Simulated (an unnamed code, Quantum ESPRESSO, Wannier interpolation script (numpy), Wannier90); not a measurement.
**Fe: anisotropy of the anomalous Hall effect**

The moments of Fe are set along different axes. Does the Hall vector follow them, and does its size change?

Calculated with the unnamed code; PBEsol, plane waves, spinors with spin–orbit coupling; Wannier interpolation.

Most raw output is cut from this account.

## Step 1: The structure

The structure is orthorhombic, space group Fmmm (No. 69). Conventional cell: a = 3.400 Å, b = 3.452 Å, c = 3.710 Å, α = 90.00°, β = 90.00°, γ = 90.00°. Nearest to Fe lie 12 Fe at 2.42 to 2.53 Å.

Coordinates:

```cif
data_structure
_symmetry_space_group_name_H-M 'P 1'
_symmetry_Int_Tables_number 1
_cell_length_a 2.4228
_cell_length_b 2.4228
_cell_length_c 3.7097
_cell_angle_alpha 90.000
_cell_angle_beta 90.000
_cell_angle_gamma 90.875
_cell_volume 21.77
loop_
_atom_site_label
_atom_site_type_symbol
_atom_site_fract_x
_atom_site_fract_y
_atom_site_fract_z
_atom_site_occupancy
Fe1 Fe 0.50000 0.50000 0.50000 1
Fe2 Fe 0.00000 0.00000 0.00000 1
```

The cell is taken from the Materials Project. This is not the structure that the element takes at ambient conditions.

## Step 2: SCF on spinors, the unnamed code

Without spin–orbit coupling the anomalous Hall conductivity of a collinear magnet vanishes, so the run uses two-component states. It also sets the energy scale for the windows of the Wannier step. With the coupling on, the direction of the moments lowers the symmetry and decides which components may be finite. A path through the zone is solved too, as a test for the model.

Starting order: parallel moments, majority spin along (0.00, 0.00, 1.00).

File input.yaml:

```yaml
crystal:
  lattice:
    - [1.7000753688, -1.7262356591, 0.0]
    - [1.7000753688, 1.7262356591, 0.0]
    - [0.0, 0.0, 3.7097032485]
  atoms:
    - { symbol: Fe, position: [0.5, 0.5, 0.5], spin: 2.8, spin_axis: [0.0, 0.0, 1.0] }
    - { symbol: Fe, position: [0.0, 0.0, 0.0], spin: 2.8, spin_axis: [0.0, 0.0, 1.0] }
kpoints:
  mp_grid: { grid: [9, 9, 6] }
  band_path:
    path:
      - [0.0, 0.0, 0.0]
      - [-0.5, 0.5, 0.0]
      - [-0.2824614287, 0.7175385713, 0.0]
      - [0.2824614287, 0.2824614287, 1.0]
      - [0.0, 0.0, 1.0]
      - [-0.2912211874, 0.2912211874, 1.0]
    npoints: 15
scf:
  occupations: { method: fermi_dirac, width: 0.05 }
  n_extra_bands: 22
  max_iter: 120
hamiltonian:
  xc: pbesol
  pseudopotentials: { kind: nc_fr }
magnetization:
  noncollinear: true
  spin_orbit: true
basis:
  ecutwfc: 980.0
output:
  write_bands: true
  eigenvalues: true
checkpoint:
  write: ck
```

Command:

```console
$ dft run input.yaml --threads 2 --pin off --max-ram 6144MiB --backend cpu --events-out ev --progress --plain --runs-dir out
```

Run time: 1.7 min. Hardware: 2 threads of Arm Neoverse V1, shared host; peak memory 0.68 GiB; 3.4 min of CPU time.

Read from the output:

```yaml
fermi_energy: 19.47 eV
magnetization: 4.631 μB
```

The run ends ferromagnetic, in the typed pattern.

The cutoff lies under the one recommended for these potentials, to save time; total energies need not be converged at it.

## Step 3: Wannier functions

The dense sums are done on a tight-binding model made from this coarse mesh. The frozen window covers the Fermi energy, where the model has to be best; the outer window reaches high to give the trial orbitals states to project on.

Trial orbitals: Fe 4s, Fe 4p and Fe 3d (36 spinor functions). The windows are counted from the Fermi energy of the run before: outer to 48.0 eV above it, frozen to 3.0 eV.

input.yaml, the sections that differ from step 2:

```yaml
kpoints:
  mp_grid: { grid: [9, 9, 6] }
checkpoint:
  read: ck
  post_process_only: true
output:
  wannier:
    kmesh: [6, 6, 4]
    projections:
      - { species: Fe, l: s, shell: 4 }
      - { species: Fe, l: p, shell: 4 }
      - { species: Fe, l: d, shell: 3 }
    seedname: w
    disentanglement:
      window: [10.41, 67.47]
      frozen_window: [10.41, 22.47]
      conv_tol: 1.0e-07
      mix: 0.5
    minimise: true
    conv_tol: 1.0e-05
    max_iter: 1500
    write_tb: true
    ahc: { kmesh: [18, 18, 12], sigma_tolerance_s_per_cm: 10.0 }
# crystal, scf, hamiltonian, magnetization, basis: as in step 2
```

Wall time 13 min (2 threads); peak memory 1.7 GiB; 25 min of CPU time.

Numbers from this step:

| Item | Value |
| --- | --- |
| gauge-invariant spread | 21.24 Å² |
| total spread | 27.17 Å² |
| line searches of the spread | 61 |
| subspace iterations | 87 |
| mean miss of frozen states between mesh points | 0.004553 eV |

The run warns that some states missed the solver's threshold; the test on the path below shows whether that reached the model.

## Step 4: Sums over the zone

Now the model is summed over the zone. Several meshes show the convergence; the finer ones use the symmetry of the state to skip equivalent points.

A script picks the subspace from the projections, lowers the spread by a short descent, and takes spin and orbital operators from the orthonormalised projections. Pairs of states closer than 0.02 eV are damped in the spin and orbital sums (the key broadening serves the optics alone). Meshes are rounded to multiples of the Wannier mesh, and the results are averaged over the point group, which imposes its zeros and equalities. The tops of the windows are set anew from the energies on the Wannier mesh. The key l_leaves_out drops the listed p shells from the orbital operator. Vectors are given as (σ_yz, σ_zx, σ_xy). The axis is that of the majority spin, which the programs print as a positive magnetization (up less down electrons); the magnetic moment of electrons points against their spin, so papers that count along it give the other sign.

File berry.in:

```
seed = w
model = projections
fermi_energy = 19.47036
temperature = 300
threads = 2
electrons = 16
moments = -0.000 0.000 2.300  0.000 0.000 2.301
meshes = 18 18 12  36 36 24  54 54 36
reduce_mesh = true
outer_window = 10.41 67.07
frozen_window = 10.41 22.47
subspace_iterations = 15
spread_steps = 150
start = atomic
l_leaves_out = 3 4  # p shells of the metals
broadening = 0.1
plane = -0.5 -0.0 -0.5  1 0 0  0 0 1
plane_points = 61
node_window = 0.2
node_mesh = 14
tight_binding_limit = true
bands_file = bands.tsv
path = 0 0 0  -0.5 0.5 0  -0.28246143 0.71753857 0  0.28246143 0.28246143 1  0 0 1  -0.29122119 0.29122119 1
check_window = 1.5
```

Command:

```console
$ python berry.py berry.in
```

The job ended after 83 s (2 threads; peak memory 0.69 GiB).

The model follows the run's bands within 1.5 eV of the Fermi energy to 14 meV r.m.s. and 136 meV at worst, inside the 50 and 400 meV that were set as limits.

On the meshes from coarse to fine the Hall conductivity along the spin axis at 300 K reads -1337, -1480 and -1469 S/cm. The last step changes it by under 1 %, so at the Fermi energy the sum has settled for this model.

On the meshes from coarse to fine the spin Hall component z:xy at 300 K reads -234, -289 and -259 (hbar/e) S/cm. The last step changes it by about 12 %, so the sum is not converged.

T = 300 K, mesh [54, 54, 36]. Anomalous Hall conductivity, xy against shift of the Fermi energy, zero at the neutral filling:

shift of the Fermi energy (eV), anomalous Hall conductivity, xy (S/cm) and a bar from the least value:
```
    -1.50       -305 #######################
    -1.40       -130 #########################
    -1.35        156 ##############################
    -1.25        150 ##############################
    -1.20         11 ############################
    -1.10       -162 #########################
    -1.00       -610 ##################
    -0.95       -620 #################
    -0.85       -466 ####################
    -0.75       -658 #################
    -0.70       -822 ##############
    -0.60      -1317 ######
    -0.55      -1462 ####
    -0.45       -957 ############
    -0.35      -1104 ##########
    -0.30      -1096 ##########
    -0.20      -1187 ########
    -0.10      -1701 
    -0.05      -1695 
     0.00      -1469 ####
     0.05      -1261 #######
     0.10      -1165 #########
     0.20       -961 ############
     0.30       -809 ##############
     0.35       -776 ###############
     0.45       -778 ###############
     0.55       -698 ################
     0.60       -594 ##################
     0.70       -519 ###################
     0.75       -462 ####################
     0.85       -427 #####################
     0.95       -258 #######################
     1.00       -275 #######################
     1.10       -196 ########################
     1.20       -205 ########################
     1.25       -211 ########################
     1.35       -451 ####################
     1.40       -606 ##################
     1.50       -596 ##################
```

T = 300 K, mesh [54, 54, 36]. Spin Hall conductivity, z:xy against shift of the Fermi energy, zero at the neutral filling:

shift of the Fermi energy (eV), spin Hall conductivity, z:xy ((hbar/e) S/cm) and a bar from the least value:
```
    -1.50       -246 #######
    -1.40       -376 ###
    -1.35       -484 
    -1.25       -367 ###
    -1.20       -276 ######
    -1.10       -131 ###########
    -1.00         22 ###############
    -0.95         46 ################
    -0.85         62 ################
    -0.75        156 ###################
    -0.70        217 #####################
    -0.60        324 ########################
    -0.55        274 #######################
    -0.45        323 ########################
    -0.35        522 ##############################
    -0.30        496 #############################
    -0.20        251 ######################
    -0.10       -200 ########
    -0.05       -252 #######
     0.00       -259 #######
     0.05       -317 #####
     0.10       -360 ####
     0.20       -300 #####
     0.30       -226 ########
     0.35       -208 ########
     0.45       -192 #########
     0.55       -163 ##########
     0.60       -118 ###########
     0.70       -110 ###########
     0.75       -113 ###########
     0.85       -125 ###########
     0.95        -94 ############
     1.00        -92 ############
     1.10        -70 ############
     1.20        -74 ############
     1.25        -65 #############
     1.35        -84 ############
     1.40       -130 ###########
     1.50       -226 ########
```

## Step 5: SCF on spinors, the unnamed code

The moments are set along another axis, and the chain is run anew.

Starting order: parallel moments, majority spin along (1.00, 0.00, 0.00).

input.yaml, the sections that differ from step 3:

```yaml
crystal:
  lattice:
    - [1.7000753688, -1.7262356591, 0.0]
    - [1.7000753688, 1.7262356591, 0.0]
    - [0.0, 0.0, 3.7097032485]
  atoms:
    - { symbol: Fe, position: [0.5, 0.5, 0.5], spin: 2.8, spin_axis: [1.0, 0.0, 0.0] }
    - { symbol: Fe, position: [0.0, 0.0, 0.0], spin: 2.8, spin_axis: [1.0, 0.0, 0.0] }
kpoints:
  mp_grid: { grid: [9, 9, 6] }
  band_path:
    path:
      - [0.0, 0.0, 0.0]
      - [-0.5, 0.5, 0.0]
      - [-0.2824614287, 0.7175385713, 0.0]
      - [0.2824614287, 0.2824614287, 1.0]
      - [0.0, 0.0, 1.0]
      - [-0.2912211874, 0.2912211874, 1.0]
    npoints: 15
output:
  write_bands: true
  eigenvalues: true
checkpoint:
  write: ck
# scf, hamiltonian, magnetization, basis: as in step 3
```

Command:

```console
$ dft run input.yaml --threads 2 --pin off --max-ram 6144MiB --backend cpu --events-out ev --progress --plain --runs-dir out
```

Wall time 100 s (2 threads); peak memory 0.68 GiB; 3.3 min of CPU time.

Read from the output:

| Quantity | Value |
| --- | --- |
| Fermi energy | 19.47 eV |
| magnetization | 4.629 μB |

The run ends ferromagnetic, in the typed pattern.

## Step 6: Overlaps and projections

The Wannier step is made anew for this run.

Trial orbitals: Fe 4s, Fe 4p and Fe 3d (36 spinor functions). The windows are counted from the Fermi energy of the run before: outer to 48.0 eV above it, frozen to 3.0 eV.

input.yaml, the sections that differ from step 5:

```yaml
kpoints:
  mp_grid: { grid: [9, 9, 6] }
checkpoint:
  read: ck
  post_process_only: true
output:
  wannier:
    kmesh: [6, 6, 4]
    projections:
      - { species: Fe, l: s, shell: 4 }
      - { species: Fe, l: p, shell: 4 }
      - { species: Fe, l: d, shell: 3 }
    seedname: w
    disentanglement: { window: [10.41, 67.47], frozen_window: [10.41, 22.47] }
# crystal, scf, hamiltonian, magnetization, basis: as in step 5
```

The job ended after 8 min (2 threads; peak memory 1.7 GiB; 16 min of CPU time).

The run warns that some states missed the solver's threshold; the test on the path below shows whether that reached the model.

The run wrote the overlaps, projections and energies for the next step.

## Step 7: Berry-phase sums

The script again builds its own model from the overlaps and sums it.

berry.in: that of step 4 with these lines changed.

```diff
@@ -2,3 +2,3 @@
 model = projections
-fermi_energy = 19.47036
+fermi_energy = 19.47029
 temperature = 300
@@ -6,3 +6,3 @@
 electrons = 16
-moments = -0.000 0.000 2.300  0.000 0.000 2.301
+moments = 2.299 0.000 0.000  2.299 -0.000 -0.000
 meshes = 18 18 12  36 36 24  54 54 36
```

Command:

```console
$ python berry.py berry.in
```

Run time: 80 s. Hardware: 2 threads; peak memory 0.69 GiB.

The model follows the run's bands within 1.5 eV of the Fermi energy to 14 meV r.m.s. and 137 meV at worst, inside the 50 and 400 meV that were set as limits.

On the meshes from coarse to fine the Hall conductivity along the spin axis at 300 K reads -1145, -1095 and -1274 S/cm. The last step changes it by about 14 %, so the sum is not converged.

On the meshes from coarse to fine the spin Hall component x:yz at 300 K reads -185, -185 and -140 (hbar/e) S/cm. The last step changes it by about 32 %, so the sum is not converged.

T = 300 K, mesh [54, 54, 36]. The anomalous Hall conductivity, yz by shift of the Fermi energy, zero at the neutral filling:

```csv
shift of the Fermi energy (eV),"anomalous Hall conductivity, yz (S/cm)"
-1.50,-521
-1.40,-623
-1.35,-656
-1.25,-364
-1.20,-271
-1.10,-415
-1.00,-683
-0.95,-713
-0.85,-772
-0.75,-871
-0.70,-1134
-0.60,-1497
-0.55,-1816
-0.45,-1893
-0.35,-1366
-0.30,-1152
-0.20,-1262
-0.10,-1728
-0.05,-1496
0.00,-1274
0.05,-1169
0.10,-1221
0.20,-1604
0.30,-1031
0.35,-637
0.45,-444
0.55,-434
0.60,-450
0.70,-451
0.75,-496
0.85,-466
0.95,-393
1.00,-496
1.10,-502
1.20,-313
1.25,-207
1.35,-24.8
1.40,30.7
1.50,-19.7
```

T = 300 K, mesh [54, 54, 36]. Table of spin Hall conductivity, x:yz by shift of the Fermi energy, zero at the neutral filling:

```csv
shift of the Fermi energy (eV),"spin Hall conductivity, x:yz ((hbar/e) S/cm)"
-1.50,-168
-1.40,-222
-1.35,-224
-1.25,-109
-1.20,-61.5
-1.10,12.7
-1.00,95.3
-0.95,139
-0.85,260
-0.75,348
-0.70,464
-0.60,610
-0.55,579
-0.45,332
-0.35,347
-0.30,286
-0.20,78.6
-0.10,-108
-0.05,-134
0.00,-140
0.05,-191
0.10,-255
0.20,-220
0.30,-63.5
0.35,-29
0.45,-6.9
0.55,-46.8
0.60,-62.1
0.70,-89.4
0.75,-112
0.85,-125
0.95,-76.8
1.00,-102
1.10,-146
1.20,-73.4
1.25,-33.2
1.35,-48.2
1.40,-61.8
1.50,14.4
```

## Step 8: The runs together

```csv
run,Hall conductivity along the spin axis (S/cm),"miss along the path near the Fermi energy, r.m.s. (eV)",Hall vector (S/cm),core-minutes
"spin along (0.00, 0.00, 1.00)",-1469,0.0144,"(0, 0, -1469)",32
"spin along (1.00, 0.00, 0.00)",-1274,0.0144,"(-1274, 0, 0)",22
```

## Step 9: Results

```yaml
hall_conductivity_along_the_spin_axis_spin_along_0p00_0p00_1p00: -1469 S/cm
hall_conductivity_along_the_spin_axis_spin_along_1p00_0p00_0p00: -1274 S/cm, in doubt
```

What this shows: The part along the spin axis is -1469 and -1274 S/cm for the axes in turn, a spread of 13 % of the largest, against a last mesh step of up to 179 S/cm. In doubt for spin along (0.00, 0.00, 1.00): the spin Hall value (not converged in the mesh; on the coarsest mesh the averaging over the point group removed a part that isn't small against it). In doubt for spin along (1.00, 0.00, 0.00): the Hall value (not converged in the mesh) and the spin Hall value (not converged in the mesh; on the coarsest mesh the averaging over the point group removed a part that isn't small against it). Some of the Wannier steps also ran the program's own minimisation, which adds to their cost and isn't used in the sums. The free energy is lowest for spin along (1.00, 0.00, 0.00), by 0.22 meV a cell; on these meshes that difference is a rough guide at best. Only the intrinsic part is computed; wherever there are carriers, scattering adds side-jump and skew parts of either sign. The typed magnetic state was kept; it was not shown to be the lowest, and a real sample may order otherwise. This is not the structure that the element takes at ambient conditions.

[Logs and program files are shortened in this print: banners, set-up blocks, solver, clock and traceback lines can be left out without a mark of their own.]

[Logs are printed without paths, hosts, clocks, repeated set-up lines and the standing remarks that a program may print on its own settings, such as how far it seeks lower states.]

[Hosts, paths, dates, database ids (printed as entryN), source tags and the programs' standing remarks are cut or masked in the printed files.]

[Where a cell is said to come from a database of computed structures, the database is the Materials Project.]

[Lattice constants of own cells that a recipe calls measured were typed without a cited source.]

[This study's Quantum ESPRESSO runs used version 7.5.]
